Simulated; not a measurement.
# LiCaF3 (Pm-3m): refractive index against wavelength

The refractive index of LiCaF3 (Pm-3m) below the direct gap (6.60 eV on the mesh) is read from one computed spectrum, n = √(Re ε).

The structure is cubic, space group Pm-3m (No. 221). The conventional cell has a = 3.761 Å, b = 3.761 Å, c = 3.761 Å, α = 90.00°, β = 90.00°, γ = 90.00°. Ca on site a has 12 F at 2.66 Å as nearest neighbours. Around F on site c lie 2 Li at 1.88 Å. Li on site b has 6 F at 1.88 Å as nearest neighbours.

Method: PBE, independent particles, k-mesh 7×7×7 with interpolation inside its cells, Gaussian parameter 0.1 eV.

Launch of the response step: `dft run input.yaml --threads 2 --pin off --max-ram 5120MiB --backend cpu --events-out ev --progress --plain --runs-dir out`. The run took 31 s, on 2 threads of Arm Neoverse V1, on a shared host.

| wavelength (nm) | photon energy E (eV) | n |
| --- | --- | --- |
| 633 | 1.959 | 1.5927 |
| 532 | 2.331 | 1.5986 |
| 450 | 2.755 | ? |
| 405 | 3.061 | 1.6143 |
| 365 | 3.397 | 1.6236 |
| 308 | 4.025 | 1.6456 |
| 266 | 4.661 | 1.6759 |

In the single-oscillator model n² − 1 = E₀E_d/(E₀² − E²), so 1/(n² − 1) = E₀/E_d − E²/(E₀E_d) is linear in E².

Working, on the rows shown:

| x = E² (eV²) | y = 1/(n² − 1) |
| --- | --- |
| 3.83641 | 0.650748 |
| 5.43137 | 0.642871 |
| 9.37179 | 0.622679 |
| 11.5384 | 0.611218 |
| 16.2043 | 0.58548 |
| 21.7255 | 0.552901 |

Means: x̄ = 11.351, ȳ = 0.61098. Σ(x − x̄)(y − ȳ) = -1.237, Σ(x − x̄)² = 226.6. Slope = -1.237 / 226.6 = -0.005458; intercept = ȳ − slope · x̄ = 0.67294. Turned back into n, the line misses the rows shown by at most 0.0014.

Question: Predict the last column of the withheld row from the fit.

Answer: At x = 7.5912 the line gives y = 0.63151, that is 1.6073. The run gave 1.6070, so the interpolation is off by 0.00033, 0.4 % of the range in the table.

Refitted with all rows, the slope is -0.005464 and the intercept 0.67306. These give E₀ = √(intercept/−slope) = 11.10 eV and E_d = E₀/intercept = 16.5 eV; E₀ is 1.7 times the direct gap. The electronic limit at long wavelengths, without lattice vibrations, is n = √(1 + 1/intercept) = 1.577. Excitons are left out and so are local fields; PBE gaps are as a rule too small.
